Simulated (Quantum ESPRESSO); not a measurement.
# The (100) face of CsCl-type BaZn (slab Ba2Zn3): surface electronic structure, part 3 of 10

How far below the vacuum do the levels of the (100) face of CsCl-type BaZn (slab Ba2Zn3) lie, and where along the normal do they sit? Spin–orbit coupling is left out of the bands unless a step names it.

Quantum ESPRESSO 7.5; DFT, LDA, plane waves, ultrasoft GBRV pseudopotentials, scalar-relativistic.

So far. Step 2 (The crystal that the slab is cut from: self-consistent …): The run ends at a pressure of -2.49 GPa.

### 4. Projected DOS and spectra

projwfc.x splits the states by atom and shell, which the spectra need, since each shell has its own cross section.

projwfc.in reads:

```
&projwfc
  prefix = 'pes'
  outdir = './tmp'
  filpdos = 'pes'
  ngauss = 0
  degauss = 0.00735
  DeltaE = 0.05
  Emin = -21.87
  Emax = 20.13
/
```

On the command line:

```sh
OMP_NUM_THREADS=1 mpirun -n 4 projwfc.x -nk 4 -in projwfc.in > projwfc.out
```

The program printed:

```text
[banner, memory and clock lines left out]
Program PROJWFC v.7.5 starts

          URL

     ./tmp/pes.save/

     IMPORTANT: XC functional enforced from input :
     Exchange-correlation= PZ
                           (   1   1   0   0   0   0   0)
     Any further DFT definition will be discarded
     Please, verify this is what you really want

     G-vector sticks info

     Check: negative core charge=   -0.000001

     negative rho (up, down):  9.041E-02 0.000E+00

     Gaussian broadening (read from input): ngauss,degauss=   0    0.007350

     Calling projwave ....

  Problem Sizes
  natomwfc =           26
  nbnd     =           27
  nkstot   =           84
  npwx     =         1980
  nkb      =           43

     Atomic states used for projection
     (read from pseudopotential files):

     state #   1: atom   1 (Ba ), wfc  1 (l=0 m= 1)
     state #   2: atom   1 (Ba ), wfc  2 (l=1 m= 1)
     state #   3: atom   1 (Ba ), wfc  2 (l=1 m= 2)
     state #   4: atom   1 (Ba ), wfc  2 (l=1 m= 3)
     state #   5: atom   1 (Ba ), wfc  3 (l=2 m= 1)
     state #   6: atom   1 (Ba ), wfc  3 (l=2 m= 2)
     state #   7: atom   1 (Ba ), wfc  3 (l=2 m= 3)
     state #   8: atom   1 (Ba ), wfc  3 (l=2 m= 4)
     state #   9: atom   1 (Ba ), wfc  3 (l=2 m= 5)
     state #  10: atom   1 (Ba ), wfc  4 (l=0 m= 1)
     state #  11: atom   1 (Ba ), wfc  5 (l=1 m= 1)
     state #  12: atom   1 (Ba ), wfc  5 (l=1 m= 2)
     state #  13: atom   1 (Ba ), wfc  5 (l=1 m= 3)
     state #  14: atom   2 (Zn ), wfc  1 (l=0 m= 1)
     state #  15: atom   2 (Zn ), wfc  2 (l=1 m= 1)
     state #  16: atom   2 (Zn ), wfc  2 (l=1 m= 2)
     state #  17: atom   2 (Zn ), wfc  2 (l=1 m= 3)
     state #  18: atom   2 (Zn ), wfc  3 (l=2 m= 1)
     state #  19: atom   2 (Zn ), wfc  3 (l=2 m= 2)
     state #  20: atom   2 (Zn ), wfc  3 (l=2 m= 3)
     state #  21: atom   2 (Zn ), wfc  3 (l=2 m= 4)
     state #  22: atom   2 (Zn ), wfc  3 (l=2 m= 5)
     state #  23: atom   2 (Zn ), wfc  4 (l=0 m= 1)
     state #  24: atom   2 (Zn ), wfc  5 (l=1 m= 1)
     state #  25: atom   2 (Zn ), wfc  5 (l=1 m= 2)
     state #  26: atom   2 (Zn ), wfc  5 (l=1 m= 3)

 k =   0.0000000000  0.0000000000  0.0000000000
==== e(   1) =  -117.07424 eV ====
     psi = 0.984*[#  14]+0.015*[#  10]+0.002*[#  23]
    |psi|^2 = 1.000
==== e(   2) =   -71.69158 eV ====
     psi = 0.333*[#  15]+0.333*[#  16]+0.333*[#  17]
    |psi|^2 = 1.000
==== e(   3) =   -71.69158 eV ====
     psi = 0.333*[#  15]+0.333*[#  16]+0.333*[#  17]
    |psi|^2 = 1.000
==== e(   4) =   -71.69158 eV ====
     psi = 0.333*[#  15]+0.333*[#  16]+0.333*[#  17]
    |psi|^2 = 1.000
==== e(   5) =   -20.16241 eV ====
     psi = 0.948*[#   1]+0.039*[#  10]+0.013*[#  23]
    |psi|^2 = 1.000
==== e(   6) =    -5.07122 eV ====
     psi = 0.312*[#   2]+0.312*[#   3]+0.312*[#   4]+0.018*[#  11]+0.018*[#  12]
          +0.018*[#  13]+0.004*[#  24]+0.004*[#  25]+0.004*[#  26]
    |psi|^2 = 1.000
==== e(   7) =    -5.07122 eV ====
     psi = 0.312*[#   2]+0.312*[#   3]+0.312*[#   4]+0.018*[#  11]+0.018*[#  12]
          +0.018*[#  13]+0.004*[#  24]+0.004*[#  25]+0.004*[#  26]
    |psi|^2 = 1.000
==== e(   8) =    -5.07122 eV ====
     psi = 0.312*[#   2]+0.312*[#   3]+0.312*[#   4]+0.018*[#  11]+0.018*[#  12]
          +0.018*[#  13]+0.004*[#  24]+0.004*[#  25]+0.004*[#  26]
    |psi|^2 = 1.000
==== e(   9) =     1.09632 eV ====
     psi = 0.495*[#  18]+0.495*[#  21]+0.005*[#   5]+0.005*[#   8]
    |psi|^2 = 1.000
==== e(  10) =     1.09632 eV ====
     psi = 0.495*[#  18]+0.495*[#  21]+0.005*[#   5]+0.005*[#   8]
    |psi|^2 = 1.000
==== e(  11) =     1.16096 eV ====
     psi = 0.332*[#  19]+0.332*[#  20]+0.332*[#  22]
    |psi|^2 = 1.000
==== e(  12) =     1.16096 eV ====
     psi = 0.332*[#  19]+0.332*[#  20]+0.332*[#  22]
    |psi|^2 = 1.000
==== e(  13) =     1.16096 eV ====
     psi = 0.332*[#  19]+0.332*[#  20]+0.332*[#  22]
    |psi|^2 = 1.000
==== e(  14) =     2.78074 eV ====
     psi = 0.534*[#  10]+0.412*[#  23]+0.050*[#   1]+0.004*[#  14]
    |psi|^2 = 1.000
==== e(  15) =     8.66277 eV ====
     psi = 0.492*[#   5]+0.492*[#   8]+0.005*[#  18]+0.005*[#  21]
    |psi|^2 = 0.995
==== e(  16) =     8.66277 eV ====
     psi = 0.492*[#   5]+0.492*[#   8]+0.005*[#  18]+0.005*[#  21]
    |psi|^2 = 0.995
[...]
psi = 0.298*[#  24]+0.298*[#  25]+0.298*[#  26]+0.008*[#  11]+0.008*[#  12]
          +0.008*[#  13]+0.001*[#   2]+0.001*[#   3]+0.001*[#   4]
[...]
psi = 0.298*[#  24]+0.298*[#  25]+0.298*[#  26]+0.008*[#  11]+0.008*[#  12]
          +0.008*[#  13]+0.001*[#   2]+0.001*[#   3]+0.001*[#   4]
[...]
psi = 0.298*[#  24]+0.298*[#  25]+0.298*[#  26]+0.008*[#  11]+0.008*[#  12]
          +0.008*[#  13]+0.001*[#   2]+0.001*[#   3]+0.001*[#   4]
[...]
psi = 0.330*[#   6]+0.330*[#   7]+0.330*[#   9]
[...]
psi = 0.330*[#   6]+0.330*[#   7]+0.330*[#   9]
[...]
psi = 0.330*[#   6]+0.330*[#   7]+0.330*[#   9]
[...]
psi = 0.567*[#  23]+0.406*[#  10]+0.012*[#  14]+0.002*[#   1]
[...]
k =   0.0000000000  0.0000000000  0.0833333333
[...]
psi = 0.983*[#  14]+0.013*[#  10]+0.002*[#  23]
[...]
psi = 0.333*[#  15]+0.333*[#  16]+0.333*[#  17]
[...]
psi = 0.333*[#  15]+0.333*[#  16]+0.333*[#  17]
[...]
psi = 0.333*[#  15]+0.333*[#  16]+0.333*[#  17]
[...]
psi = 0.929*[#   1]+0.026*[#  10]+0.010*[#  23]+0.008*[#  11]+0.008*[#  12]
          +0.008*[#  13]+0.004*[#  24]+0.004*[#  25]+0.004*[#  26]
[...]
psi = 0.313*[#   2]+0.313*[#   3]+0.313*[#   4]+0.011*[#  11]+0.011*[#  12]
          +0.011*[#  13]+0.011*[#  10]+0.004*[#  23]+0.003*[#  24]+0.003*[#  25]
          +0.003*[#  26]+0.002*[#   5]+0.002*[#   8]
[...]
psi = 0.312*[#   2]+0.312*[#   3]+0.312*[#   4]+0.018*[#  11]+0.018*[#  12]
          +0.018*[#  13]+0.003*[#  24]+0.003*[#  25]+0.003*[#  26]
[...]
psi = 0.312*[#   2]+0.312*[#   3]+0.312*[#   4]+0.018*[#  11]+0.018*[#  12]
          +0.018*[#  13]+0.003*[#  24]+0.003*[#  25]+0.003*[#  26]
[...]
psi = 0.495*[#  18]+0.495*[#  21]+0.005*[#   5]+0.005*[#   8]
[...]
psi = 0.495*[#  18]+0.495*[#  21]+0.005*[#   5]+0.005*[#   8]
[...]
psi = 0.332*[#  19]+0.332*[#  20]+0.332*[#  22]
[...]
psi = 0.484*[#  10]+0.402*[#  23]+0.052*[#   1]+0.014*[#  11]+0.014*[#  12]
[...]
+0.002*[#  11]+0.002*[#  12]+0.002*[#  13]
[...]
+0.001*[#   3]+0.001*[#   4]
[...]
+0.002*[#  13]+0.001*[#  14]
[...]
+0.008*[#   7]+0.008*[#   9]
[...]
k =   0.0000000000  0.0833333333  0.1666666667
[...]
+0.001*[#  11]+0.001*[#  12]+0.001*[#  13]
[...]
+0.003*[#   5]+0.003*[#   8]+0.002*[#  23]
[...]
+0.002*[#  12]+0.002*[#  13]+0.002*[#  23]
[...]
+0.003*[#   7]+0.003*[#   9]+0.001*[#   1]
[...]
k =   0.0000000000  0.0833333333  0.2500000000
[...]
+0.002*[#  24]+0.002*[#  25]+0.002*[#  26]
[...]
psi = 0.497*[#  18]+0.497*[#  21]+0.002*[#   5]+0.002*[#   8]
[...]
psi = 0.496*[#  18]+0.496*[#  21]+0.002*[#   5]+0.002*[#   8]
[...]
+0.003*[#   6]+0.003*[#   7]+0.003*[#   9]
[...]
+0.004*[#  26]+0.002*[#   5]+0.002*[#   8]
[...]
k =   0.0000000000  0.0833333333  0.3333333333
[...]
+0.002*[#  24]+0.002*[#  25]+0.002*[#  26]
[...]
psi = 0.498*[#  18]+0.498*[#  21]+0.001*[#   5]+0.001*[#   8]
[...]
k =   0.0000000000  0.0833333333  0.4166666667
[...]
psi = 0.499*[#  18]+0.499*[#  21]
[...]
psi = 0.497*[#  18]+0.497*[#  21]
[...]
k =   0.0000000000  0.0833333333 -0.5000000000
[...]
psi = 0.499*[#  18]+0.499*[#  21]
[...]
psi = 0.497*[#   5]+0.497*[#   8]
[...]
k =   0.0000000000  0.1666666667  0.1666666667
[...]
psi = 0.495*[#  18]+0.495*[#  21]+0.003*[#   5]+0.003*[#   8]
[...]
psi = 0.496*[#  18]+0.496*[#  21]+0.003*[#   5]+0.003*[#   8]
[...]
k =   0.0000000000  0.1666666667  0.2500000000
[...]
k =   0.0000000000  0.1666666667  0.3333333333
[...]
psi = 0.496*[#  18]+0.496*[#  21]
[...]
k =   0.0000000000  0.1666666667  0.4166666667
[...]
psi = 0.497*[#  18]+0.497*[#  21]
[...]
psi = 0.497*[#  18]+0.497*[#  21]
[...]
k =   0.0000000000  0.1666666667 -0.5000000000
[...]
psi = 0.499*[#  18]+0.499*[#  21]
[...]
psi = 0.331*[#  19]+0.331*[#  20]+0.331*[#  22]+0.002*[#  10]
[...]
psi = 0.498*[#  18]+0.498*[#  21]
[...]
k =   0.0000000000  0.2500000000  0.2500000000
[...]
psi = 0.498*[#  18]+0.498*[#  21]+0.001*[#   5]+0.001*[#   8]
[...]
k =   0.0000000000  0.2500000000  0.3333333333
[...]
psi = 0.498*[#  18]+0.498*[#  21]
[...]
psi = 0.390*[#  23]+0.091*[#  11]+0.091*[#  12]+0.091
[... cut ...]
 4]+0.014*[#  24]+0.014*[#  25]
[...]
+0.001*[#  19]+0.001*[#  20]+0.001*[#  22]+0.001*[#  14]
[...]
+0.016*[#  11]+0.016*[#  12]+0.016*[#  13]+0.011*[#   1]
[...]
+0.012*[#  26]+0.002*[#  11]+0.002*[#  12]+0.002*[#  13]
[...]
+0.009*[#  26]+0.005*[#   6]+0.005*[#   7]+0.005*[#   9]
[...]
+0.006*[#   9]+0.004*[#  11]+0.004*[#  12]+0.004*[#  13]
[...]
k =   0.2500000000  0.2500000000 -0.5000000000
[...]
+0.001*[#   7]+0.001*[#   9]
[...]
psi = 0.498*[#  18]+0.498*[#  21]
[...]
+0.005*[#  14]+0.003*[#   6]+0.003*[#   7]+0.003*[#   9]
[...]
psi = 0.012*[#  11]+0.012*[#  12]+0.012*[#  13]
[...]
psi = 0.016*[#  10]+0.014*[#   5]+0.014*[#   8]+0.001*[#   1]
[...]
k =   0.2500000000  0.3333333333  0.3333333333
[...]
psi = 0.333*[#  15]+0.333*[#  16]+0.333*[#  17]
[...]
psi = 0.333*[#  15]+0.333*[#  16]+0.333*[#  17]
[...]
psi = 0.333*[#  15]+0.333*[#  16]+0.333*[#  17]
[...]
+0.005*[#  26]+0.004*[#  10]
[...]
+0.001*[#   7]+0.001*[#   9]
[...]
+0.001*[#   6]+0.001*[#   7]+0.001*[#   9]
[...]
+0.003*[#  14]
[...]
+0.005*[#   4]+0.002*[#  23]+0.001*[#  18]+0.001*[#  21]
[...]
+0.001*[#  21]
[...]
+0.008*[#   3]+0.008*[#   4]+0.003*[#  14]
[...]
+0.004*[#   4]
[...]
+0.003*[#  26]+0.002*[#   2]+0.002*[#   3]+0.002*[#   4]
[...]
+0.001*[#  20]+0.001*[#  22]
[...]
+0.012*[#  13]
[...]
+0.001*[#  11]+0.001*[#  12]+0.001*[#  13]
[...]
psi = 0.002*[#  24]+0.002*[#  25]+0.002*[#  26]
[...]
+0.003*[#   1]+0.002*[#  23]
[...]
+0.001*[#  26]
[...]
+0.003*[#  12]+0.003*[#  13]+0.002*[#  10]
[...]
k =   0.2500000000  0.3333333333  0.4166666667
[...]
+0.002*[#   7]+0.002*[#   9]+0.001*[#  23]
[...]
psi = 0.333*[#  15]+0.333*[#  16]+0.333*[#  17]
[...]
psi = 0.333*[#  15]+0.333*[#  16]+0.333*[#  17]
[...]
psi = 0.333*[#  15]+0.333*[#  16]+0.333*[#  17]
[...]
+0.006*[#  24]+0.006*[#  25]+0.006*[#  26]+0.003*[#   5]+0.003*[#   8]

[...]
+0.016*[#  26]+0.003*[#  23]+0.002*[#   6]+0.002*[#   7]+0.002*[#   9]
          +0.002*[#   5]+0.002*[#   8]+0.002*[#  10]
[...]
+0.013*[#  26]+0.006*[#   5]+0.006*[#   8]+0.004*[#  10]+0.002*[#  11]
          +0.002*[#  12]+0.002*[#  13]
[...]
+0.009*[#  13]+0.008*[#   5]+0.008*[#   8]+0.004*[#  10]+0.004*[#  24]
          +0.004*[#  25]+0.004*[#  26]
    |psi|^2 = 1.000
==== e(   9) =     1.12387 eV ====
     psi = 0.331*[#  19]+0.331*[#  20]+0.331*[#  22]+0.002*[#  10]+0.001*[#   6]
          +0.001*[#   7]+0.001*[#   9]
    |psi|^2 = 1.000
==== e(  10) =     1.14586 eV ====
     psi = 0.325*[#  19]+0.325*[#  20]+0.325*[#  22]+0.009*[#  18]+0.009*[#  21]
          +0.002*[#   6]+0.002*[#   7]+0.002*[#   9]
    |psi|^2 = 1.000
==== e(  11) =     1.15739 eV ====
     psi = 0.311*[#  19]+0.311*[#  20]+0.311*[#  22]+0.030*[#  18]+0.030*[#  21]
          +0.001*[#   2]+0.001*[#   3]+0.001*[#   4]
    |psi|^2 = 1.000
==== e(  12) =     1.17265 eV ====
     psi = 0.465*[#  18]+0.465*[#  21]+0.022*[#  19]+0.022*[#  20]+0.022*[#  22]

    |psi|^2 = 1.000
==== e(  13) =     1.20248 eV ====
     psi = 0.493*[#  18]+0.493*[#  21]+0.004*[#  19]+0.004*[#  20]+0.004*[#  22]

    |psi|^2 = 1.000
==== e(  14) =     4.78420 eV ====
     psi = 0.463*[#  23]+0.110*[#   6]+0.110*[#   7]+0.110*[#   9]+0.042*[#  11]
          +0.042*[#  12]+0.042*[#  13]+0.014*[#  24]+0.014*[#  25]+0.014*[#  26]
          +0.009*[#   2]+0.009*[#   3]+0.009*[#   4]+0.005*[#  10]+0.003*[#   1]
          +0.003*[#  14]
    |psi|^2 = 0.998
==== e(  15) =     7.71470 eV ====
     psi = 0.164*[#   6]+0.164*[#   7]+0.164*[#   9]+0.128*[#  24]+0.128*[#  25]
          +0.128*[#  26]+0.016*[#  10]+0.014*[#  11]+0.014*[#  12]+0.014*[#  13]
          +0.013*[#   5]+0.013*[#   8]+0.011*[#   1]+0.007*[#   2]+0.007*[#   3]
          +0.007*[#   4]
    |psi|^2 = 0.996
==== e(  16) =     7.87151 eV ====
     psi = 0.170*[#   6]+0.170*[#   7]+0.170*[#   9]+0.126*[#  24]+0.126*[#  25]
          +0.126*[#  26]
```

Run time: 1.5 s. Hardware: 4 MPI ranks of Intel Xeon 6975P-C (Granite Rapids), shared host; 5.2 s of CPU time.

This step gave:

```yaml
zero_of_energy: Fermi level
share_of_occupied_states_in_no_projected_shell: 8.00e-4 of the occupied states in the window
dos_at_the_fermi_level: 1.750 states/eV/cell
```

This run's widths, added to any smearing of the DOS itself: Gaussian 0.1 eV, Lorentzian 0.1 eV plus 0.08 an eV of depth. The intensity by binding energy, zero at the Fermi level; values in % of the maximum within 13 eV:

```tsv
binding energy (eV)	21.2 eV	60 eV	150 eV	1486.7 eV	5414.7 eV
0	27.2	0.664	0.373	2.67	4.46
2	2.60	0.524	0.491	0.883	1.47
4	12.2	1.67	1.49	3.86	8.93
6	11.5	11.2	11.1	11.4	6.09
8	10.4	10.3	10.3	10.8	6.40
10	1.31	1.39	1.32	2.49	5.34
12	-	1.17	0.761	6.77	24.7
14	-	2.84	1.35	23.4	89.9
16	-	0.388	0.249	2.36	8.71
18	-	0.179	0.134	0.875	3.18
20	-	0.114	0.0934	0.539	2.03
22	-	0.0876	0.0763	0.482	1.99
24	-	0.0839	0.0786	0.655	3.04
26	-	0.131	0.135	1.60	8.01
28	-	0.422	0.460	6.53	33.6
```

Recipe: projected DOS times atomic cross section and asymmetry factor (unpolarised light, 54.7° from the beam), occupied states only, Fermi edge at 77 K, a Lorentzian width of 0.1 eV growing by 0.08 eV per eV of binding energy, and a resolution of 0.1 eV. Curves are cut 10 eV under the photon energy, above any shell that the free atom's threshold puts out of reach, or at the lower edge of the window: 11.2 eV at 21.2 eV, 30 eV at 60 eV, 30 eV at 150 eV, 30 eV at 1486.7 eV and 30 eV at 5414.7 eV. Matrix elements of the solid and inelastic losses aren't modelled, nor non-dipole terms, which matter above 3 keV.

How the area divides among the shells (%):

```tsv
shell	21.2 eV	60 eV	150 eV	1486.7 eV	5414.7 eV
Ba 5s	0.0	1.0	1.1	9.2	21.9
Ba 5p	0.0	6.9	3.1	34.8	62.0
Ba 5d	43.1	1.0	0.2	2.9	1.9
Zn 4s	0.2	0.4	0.3	1.7	3.0
Zn 3d	54.4	90.6	95.2	50.5	9.8
```

Cross sections used, in Mb an electron:

```tsv
shell	21.2 eV	60 eV	150 eV	1486.7 eV	5414.7 eV
Ba 5s	-	0.072	0.044	0.0014	1.3e-4
Ba 5p	-	0.13	0.029	0.0014	9.2e-5
Ba 5d	2.4	0.075	0.0069	4.6e-4	1.1e-5
Zn 4s	0.018	0.040	0.016	4.0e-4	2.8e-5
Zn 3d	0.39	0.93	0.51	0.0011	8.0e-6
```

At the Fermi level the DOS is 1.75 states/eV a cell, and on the broadened curves Ba 5d holds 45 % of the total there.

[end of part 3 of 10]

[Logs are printed without paths, hosts, clocks, repeated set-up lines and the standing remarks that a program may print on its own settings, such as how far it seeks lower states.]

[Hosts, paths, dates, database ids (printed as entryN), source tags and the programs' standing remarks are cut or masked in the printed files.]

[Maps of the electrostatic potential energy from the unnamed code leave out the sawtooth potential of an applied field or a dipole correction, so their vacuum need not be flat; work functions include it.]
